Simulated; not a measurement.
# TiFe (Pm-3m): vibrational entropy S against temperature, fitted and tested on a withheld row

System: TiFe (Pm-3m), 1 Ti and 1 Fe in the cell. Cell as run: a = 2.916, b = 2.916, c = 2.916 Å, angles 90.0, 90.0, 90.0°, 2 atoms. From the study “TiFe (Pm-3m): from the cell to its phonons”.

Method: DFT PBEsol, scalar-relativistic, plane waves, PAW. Settings shared by all rows: cutoff 420 eV, 16×16×16 k-mesh, 4×4×4 q-mesh, Methfessel-Paxton occupations, smearing width 0.15 eV. This run has no spin polarisation, although Fe can carry a moment. The phonon runs are without spin polarisation, although Fe often carries a moment. These are harmonic frequencies at zero temperature: anharmonic shifts, linewidths and thermal expansion are left out.

Harmonic thermodynamic functions per atom, from the density of states. Interpolated from a 4×4×4 q mesh.

The table, with one value held back:

| temperature (K) | vibrational entropy S (J/mol-atom/K) |
| --- | --- |
| 0 | 0.00 |
| 50 | 0.65 |
| 100 | 4.62 |
| 200 | 15.22 |
| 300 | 23.72 |
| 400 | ? |
| 500 | 35.58 |
| 600 | 39.97 |
| 700 | 43.72 |
| 800 | 46.98 |
| 900 | 49.88 |
| 1000 | 52.48 |

Q: Choose a law, fit it, and give the withheld vibrational entropy S (temperature = 400 K).

**Law.** At high temperature the harmonic entropy is S = 3R [ln(T/θ₀) + 1] + b/T², with kθ₀ the geometric mean of ħω, so S − 3R ln T is a straight line in 1/T² (3R = 24.943 J/(mol K), T in K). Only rows from 300 K up are used. In symbols, S − 3R ln T = c0 + c1 (10⁴/T²), with vibrational entropy S in J/mol-atom/K.

**Fit.** Least squares on 7 rows: the means are 0.0338953 for 10⁴/T² and -119.52 for S − 3R ln T; the sums about the means are Sxx = 0.00758787 and Sxy = 0.0954622. So c1 = Sxy/Sxx = 12.5809 and c0 = -119.52 − c1 × 0.0338953 = -119.946.

| temperature (K) | 10⁴/T² | S − 3R ln T | computed | fit | computed − fit |
| --- | --- | --- | --- | --- | --- |
| 300 | 0.11111 | -118.5517 | 23.72 | 23.724 | -0.004 |
| 500 | 0.04 | -119.4335 | 35.58 | 35.571 | 0.009 |
| 600 | 0.027778 | -119.5912 | 39.97 | 39.965 | 0.005 |
| 700 | 0.020408 | -119.6862 | 43.72 | 43.717 | 0.003 |
| 800 | 0.015625 | -119.7569 | 46.98 | 46.988 | -0.008 |
| 900 | 0.012346 | -119.7949 | 49.88 | 49.884 | -0.004 |
| 1000 | 0.01 | -119.8229 | 52.48 | 52.483 | -0.003 |

The intercept is 3R (1 − ln θ₀), so θ₀ = exp(1 − c0/3R) = 333 K, or 232 cm⁻¹.

**Prediction.** At temperature = 400 K, 10⁴/T² = 0.0625, the fit gives S − 3R ln T = -119.1597, so the law predicts 30.288 J/mol-atom/K. The computed value is 30.30 J/mol-atom/K, 0.012 above the prediction (under 0.1 % of it). The row lies between fitted rows, so this is an interpolation.

Measured cost: 7.6 min on 4 threads of Arm Neoverse V1, shared host (DFPT phonons, PBEsol, TiFe, 2 atoms, k-mesh 16×16×16, cutoff 420 eV, q-mesh 4×4×4).

[Hosts, paths, dates, database ids (printed as entryN), source tags and the programs' standing remarks are cut or masked in the printed files.]
